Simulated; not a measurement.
# Charge state −1 of F_O in ZrO2 (P2_1/c), part 2 of 2

Wanted: the geometry of F_O at charge −1 in ZrO2 (P2_1/c), and the states that it brings. We take a cell of 96 host atoms with 1 O taken out and 1 F put in.

Plane-wave PAW DFT, r2SCAN; relaxation and single points of a defect supercell at fixed charge in a uniform background.

So far: Set-up; Relaxation, r2SCAN.

## (2) Relaxation, r2SCAN (continued)

Level of this step: plane-wave PAW DFT, r2SCAN; relaxation of all atoms of a defect supercell at fixed charge in a uniform background; PAW set soft_1.

The steps of the relaxation:

```csv
step,energy less that of the first step (eV),largest force component (eV/Å)
1,0.0000,4.1634
2,-1.9637,1.2147
3,-2.9777,0.1723
4,-2.9948,0.1528
5,-3.0096,0.0341
6,-3.0104,0.0298
7,-3.0107,0.0091
```

The atoms that moved most (Å, from the sites as typed, ahead of the random displacement, the mean shift of all atoms taken out):

| atom | dx | dy | dz | length |
| --- | --- | --- | --- | --- |
| Zr88 | 0.128 | 0.067 | 0.012 | 0.145 |
| Zr14 | -0.082 | -0.094 | 0.052 | 0.135 |
| O10 | 0.099 | -0.009 | 0.026 | 0.103 |
| Zr1 | -0.028 | 0.045 | -0.072 | 0.089 |
| F24 | 0.035 | 0.002 | 0.051 | 0.062 |
| O43 | 0.047 | -0.028 | -0.009 | 0.055 |
| O66 | -0.002 | 0.039 | -0.038 | 0.055 |
| O91 | 0.049 | 0.014 | -0.008 | 0.052 |

The largest force component ends at 0.0091 eV/Å, within the tolerance of 0.02 eV/Å. The energy fell by 3.01 eV, counted from the randomly displaced start.

Neighbours of F24 at the end:

```
atom  distance (Å)
Zr88         2.174
Zr14         2.194
 Zr1         2.307
 O10         2.503
 O77         2.563
 O23         2.733
 O66         2.777
 O90         2.798
 O11         2.802
```

## (3) Single point on the relaxed structure

Defect states can disperse in a cell of this size, so the energy is taken again at a 2×2×2 shifted mesh, on the relaxed structure. This run also reports how far each state near the gap is spread, and the spin density at the nuclei.

The sampling is now a 2×2×2 shifted mesh.

Input file qm1_M2.point/input.yaml:

```yaml
crystal:
  checkpoint: "../qm1_M2.relax.run"
  host: checkpoint
total_charge: -1
basis:
  ecutwfc: 500
  xc_grid: 2
hamiltonian:
  xc: r2scan
  pseudopotentials: { kind: paw, paw: { folder: soft_1 } }
kpoints:
  mp_grid: { grid: [2, 2, 2], shift: [0.5, 0.5, 0.5] }
magnetization:
  spin_polarized: true
  initial_magnetization: 2
  spin_locking: { lock_magnetization: hard }
scf:
  occupations: { method: fermi_dirac, width: 0.01 }
  max_iter: 80
output:
  forces: true
  eigenvalues: true
  charged_corrections:
    epsilon: [[5.41, 0.0, 0.17], [0.0, 5.46, 0.0], [0.17, 0.0, 5.06]]
    static_epsilon: [[24.57, 0.0, 1.56], [0.0, 22.75, 0.0], [1.56, 0.0, 17.9]]
    defect_position: [0.465398, 0.416844, 0.577988]
  eigenstates: { localisation: true }
  populations: true
  efg: {}
checkpoint:
  read: "../qm1_M2.relax.run"
  write: "../qm1_M2.point.run"
  compress: false
  write_wavefunctions: false
  write_every: 100000
```

Run with:

```
dft run input.yaml --threads 4 --pin off --max-ram 15073MiB --backend cpu --events-out ev --progress --plain --runs-dir out
```

Numbers of over 12 decimals in the logs are rounded to 6 here.

Output:

```text
[...]
crystal.checkpoint: the structure is that of <dir>, a `relax` run, at its step 7: its result, under r2scan at a charge of -1 e; 96 atoms read, 0 with a starting moment; crystal.structure_sha256 for this input is
Zr: output.efg is read without spin–orbit coupling, which moves field gradients at and beside such atoms by some per cent and up to a factor of two; PAW files take it under magnetization.noncollinear and magnetization.spin_orbit
[...]
Crystal: 96 atoms, lattice volume = 1132.759 Å³
Basis set: ecut = 500 eV, 28759 PW (Γ), exchange–correlation on 160×160×160 points (8 copies of the dense FFT grid, shifted against one another)
Bands: 482, of which v1, the nominal top of the filled ones, is band 385 counted from 1 (384 counted from 0)
Symmetry: 1 space group operations
[...]
k-points: 4 of 8 (time reversal used)
[...]
Stability of the state it starts from, as read at its close in the collinear treatment: not read, because the mixer in use, unlike msr1, does not test its closes by its own steps (another_mixer); its run was given moments
Starting moments: Σ|m| = 2 μB on 96 of 96 sites; this step starts from the density that it was given
[...]
SCF iter  11: F=-171049.734142 eV  HF=-171049.734142 eV  |F-HF|=5.24e-10  |Δ(HF+E_count)|=   2.73e-8  Δρ=5.89e-7 (↑5.89e-7 ↓5.40e-7)  dr2=1.19e-8  dr2_τ=1.53e-10  dr2_m=2.71e-10  M=2.000 μB ∫|m|=2.180 μB  ethr=8.38e-12  ⟨swp⟩=3.0  Hψ=9916  notcnv=0
SCF 1 converged in 11 iterations: F = -171049.734142 eV  dr2 = 1.19e-8
[...]
this state was not tested for a lower state beside it, because the mixer in use, unlike msr1, does not test its closes by its own steps (another_mixer; see scf.mixing.algorithm and scf.lower_state_search)
SCF converged after 11 iterations
Magnetization: 2.0000 μB (386.0000 up, 384.0000 down)
Absolute magnetization: 2.1890 μB (∫|ρ↑−ρ↓|, with the PAW one-centre terms)
[...]
Per-site moments (μB) at R_I (Å): [(0.026721, 0.848137), (0.021227, 0.848950), (0.023891, 0.848452), [... 93 left out ...]
Free energy (F): -171049.734142 eV
[...]
Internal energy: -171049.732651 eV  (E = F + TS)
E sigma→0 (E₀):  -171049.733397 eV
Entropy (-TS):   -0.001491 eV (-0.016 meV/atom)
Fermi energy:    14.335256 (↑ 14.392473, ↓ 12.115800) eV
[...]
--- Forces (eV/Å), atoms counted from 1 ---
  atom   1  Zr     0.00539153    -0.00514676     0.00763915
  atom   2  Zr     0.00240315     0.03503453     0.01125641
  [... 7 atoms left out ...]
  atom  10  O      0.01968198    -0.03001668    -0.00047082
  atom  11  O     -0.00906945     0.00324642     0.00907464
  [... 2 atoms left out ...]
  atom  14  Zr     0.00325736     0.00461939    -0.01173789
  [... 8 atoms left out ...]
  atom  23  O     -0.01095365    -0.01987240    -0.01437570
  atom  24  F     -0.00867881    -0.00004833     0.00739545
  [... 41 atoms left out ...]
  atom  66  O     -0.01033861     0.01611829    -0.00184307
  [... 10 atoms left out ...]
  atom  77  O     -0.01236366     0.02070145    -0.02268086
  [... 10 atoms left out ...]
  atom  88  Zr     0.01419883     0.01157220     0.01347821
  [... 1 atom left out ...]
  atom  90  O     -0.01646488    -0.01497893    -0.00348942
  [... 6 atoms left out ...]
  max |Σ_I F_I| component: 1.39e-3 eV/Å
--- PAW observables at the nuclei: V_zz in 10²¹ V/m², potentials from the cell's mean, atoms counted from 1 ---
  atom   1  Zr V_zz =    +9.304046   η = 0.7665   by run symmetry: allowed
            electrostatic potential = -5924.528128 V   contact ρ = 508397.155915 e/Å³   contact ρ_s (e/Å³): all electrons -0.119950, valence -0.059995
  [... 16 lines on atoms farther from the defect left out ...]
  atom  10  O  V_zz =    +0.711066   η = 0.0847   by run symmetry: allowed
[...]
atom  11  O  V_zz =    -1.340230   η = 0.8623   by run symmetry: allowed
[...]
atom  14  Zr V_zz =    +8.569512   η = 0.3118   by run symmetry: allowed
[...]
atom  23  O  V_zz =    +0.826679   η = 0.6594   by run symmetry: allowed
[...]
atom  24  F  V_zz =    +4.526611   η = 0.9806   by run symmetry: allowed
[...]
atom  66  O  V_zz =    +1.023051   η = 0.8791   by run symmetry: allowed
[...]
atom  77  O  V_zz =    -1.577759   η = 0.4009   by run symmetry: allowed
[...]
atom  88  Zr V_zz =    +6.058231   η = 0.7155   by run symmetry: allowed
[...]
atom  90  O  V_zz =    +1.155952   η = 0.2005   by run symmetry: allowed
[...]
F Makov-Payne    = n/a  (the rows are of the electrons' constant alone; dft place-levels tells what screens the charge)
[...]
--- Band table (eV; the first three rows and the last of 8) ---
[...]
[... further k-points left out ...]
--- Löwdin populations: 96 sites ---
  site symbol       q [e]    m [muB]
     0     Zr     10.4669     0.0636
     1     Zr     10.4783     0.0529
  [... 7 atoms left out ...]
     9      O      6.7636     0.0013
    10      O      6.7171    -0.0024
  [... 2 atoms left out ...]
    13     Zr     10.4637     0.0885
  [... 8 atoms left out ...]
    22      O      6.7130    -0.0029
    23      F      7.4724    -0.0003
  [... 41 atoms left out ...]
    65      O      6.7141    -0.0023
  [... 10 atoms left out ...]
    76      O      6.7208    -0.0041
  [... 10 atoms left out ...]
    87     Zr     10.4937     0.1155
  [... 1 atom left out ...]
    89      O      6.7100    -0.0041
  [... 6 atoms left out ...]
  spilling = 0.004147 (of n_electrons = 770.000000)
```

It took 14 min on 4 threads of Arm Neoverse V2, shared host; peak memory 12 GiB; 51 min of CPU time.

In the SCF lines HF is the Harris–Foulkes energy and dr2 the Hartree energy of the density residual, in eV; the loop may stop once dr2 is under the threshold and the program's other checks hold. Hψ counts applications of the Hamiltonian.

Under r2SCAN at a 2×2×2 shifted mesh the largest force component on this structure is 0.05 eV/Å.

From eigenstates.tsv, first k-point; energies on the run's zero. The participation number counts the atoms that a state is spread over, of 96; bands count from 0.

```
spin  band  energy (eV)  occupation  participation  largest share on  share
down   378        9.567        1.00           40.9               O89   0.06
down   379        9.597        1.00           43.6               O77   0.04
down   380        9.673        1.00           63.5               O17   0.02
down   381        9.712        1.00           39.3               O71   0.04
down   382        9.859        1.00           19.2               O54   0.08
down   383        9.908        1.00           21.2               O84   0.06
down   384       14.333        0.00           60.4              Zr14   0.03
down   385       14.441        0.00           61.5              Zr26   0.03
down   386       14.537        0.00           62.9              Zr64   0.03
down   387       14.649        0.00           45.0              Zr14   0.07
down   388       14.678        0.00           54.6              Zr88   0.05
  up   380        9.671        1.00           63.5               O17   0.02
  up   381        9.713        1.00           39.1               O71   0.04
  up   382        9.860        1.00           19.1               O54   0.08
  up   383        9.910        1.00           21.2               O84   0.06
  up   384       14.212        1.00           51.2              Zr14   0.05
  up   385       14.311        1.00           56.1              Zr26   0.04
  up   386       14.449        0.00           60.8              Zr38   0.03
  up   387       14.561        0.00           52.7              Zr27   0.04
  up   388       14.582        0.00           39.8              Zr14   0.07
  up   389       14.612        0.00           46.2              Zr88   0.06
  up   390       14.643        0.00           46.8               Zr2   0.04
```

Under r2SCAN at the first k-point of a 2×2×2 shifted mesh, the highest filled state is spin up, spread over 56 of 96 atoms, and the lowest empty one, 0.02 eV above it, is spin down, spread over 60 of 96 atoms.

Valence electrons by atom (Löwdin), nearest atoms first, with the excess over far atoms of the same element, which can also hold differences between inequivalent host sites (the log counts sites from 0):

```csv
atom,distance from the centre (Å),electrons,excess
F24,0.06,7.472,-
Zr14,2.19,10.464,-0.017
Zr88,2.21,10.494,0.013
Zr1,2.25,10.467,-0.014
O10,2.45,6.764,0.037
O77,2.55,6.721,-0.006
O11,2.76,6.717,-0.009
O23,2.77,6.713,-0.013
```

The largest moments in the atoms' spheres: Zr88 0.05, Zr14 0.04, Zr49 0.03, Zr62 0.03, Zr40 0.03, Zr15 0.03 μB.

Isotropic hyperfine couplings from the contact spin densities (Fermi contact term with core polarisation, no dipolar part), the largest:

```csv
atom,isotope,distance from the centre (Å),contact spin density (e/Å³),A (MHz)
Zr88,91Zr,2.21,-0.314,9.7
Zr14,91Zr,2.19,-0.237,7.3
Zr62,91Zr,4.30,-0.201,6.2
Zr40,91Zr,3.60,-0.192,5.9
Zr49,91Zr,4.86,-0.183,5.7
Zr15,91Zr,5.23,-0.164,5.1
Zr27,91Zr,5.02,-0.161,5.0
Zr26,91Zr,5.89,-0.145,4.5
Zr52,91Zr,6.96,-0.135,4.2
Zr63,91Zr,3.73,-0.134,4.1
```

From the caveats of place-levels on the r2SCAN run of this state at a 2×2×2 shifted mesh, each cut to its opening words:

- charge −1 (2 μB): it parts from the run at its places by a charge that spreads by about 4.3 Å along one vector (1.8 Å or more is wide), by its potential at epsilon [[5.41, 0, [...]
- charge −1 (2 μB): its displacements don't fall off away from the defect: farther atoms stand 0.017 Å off the host's places
- charge −1 (2 μB): its moments are held at its close (magnetization.spin_locking), by a field of 0.042 eV a Bohr magneton, and its energy and levels are of the state that this [...]
- charge −1 (2 μB): flagged: stability check not made

## (4) What came out

```json
{
 "charge": "−1",
 "total moment": "2.00 μB, locked in the input",
 "energy over the lowest state of this charge, uncorrected": "0.07 eV",
 "energy gained in the first finished relaxation of this state as set up": "3.01 eV, from the randomly displaced start",
 "largest displacement from the ideal sites": "0.15 Å",
 "neighbours of F24": "Zr 2.17, Zr 2.19, Zr 2.31, O 2.50, O 2.56, O 2.73, O 2.78 Å",
 "move of F24 off its site": "0.06 Å",
 "highest filled state at the first k-point": "spin up, spread over 56 of 96 atoms",
 "lowest empty state at the first k-point": "0.02 eV above it, spin down, spread over 60 of 96 atoms"
}
```

In words: At charge −1 the cell relaxes by 3.01 eV from its start (a figure that depends in part on that start) in its first finished relaxation; after the last one (r2SCAN) atoms stand up to 0.15 Å from the ideal sites; at the first k-point the highest filled state is spread over 56 of 96 atoms and the lowest empty one lies 0.02 eV above it. place-levels (r2SCAN) holds charge −1 at 0 μB (lowest) and 2 μB (0.07 eV over the lowest), and puts (0/−1) at 4.20 eV (with band filling) above the valence top, with a gap of 4.16 eV. Another run of this charge, with another spin or start, lies 0.07 eV lower under r2SCAN at a 2×2×2 shifted mesh, a margin that sampling or further relaxation can turn. The energy fell by 3.011 eV from the randomly displaced start; against the sites as typed, Zr88 ends farthest off, by 0.15 Å, once the mean shift is taken out. Under r2SCAN the spin or a carrier reads as spread out; as far as it is, those hyperfine couplings shrink as the cell grows and aren't those of a centre alone. What this leaves open: r2SCAN makes the gap too small and tends to spread out bound carriers.

[Logs are printed without paths, hosts, clocks, repeated set-up lines and the standing remarks that a program may print on its own settings, such as how far it seeks lower states.]

[Hosts, paths, dates, database ids (printed as entryN), source tags and the programs' standing remarks are cut or masked in the printed files.]

[A defect's name tells the site on which it was built; relaxed atoms can leave that site.]

[For some hosts the program warned that the k-mesh of the response run may be too coarse for force constants and the static dielectric constant; such warnings are not shown here.]
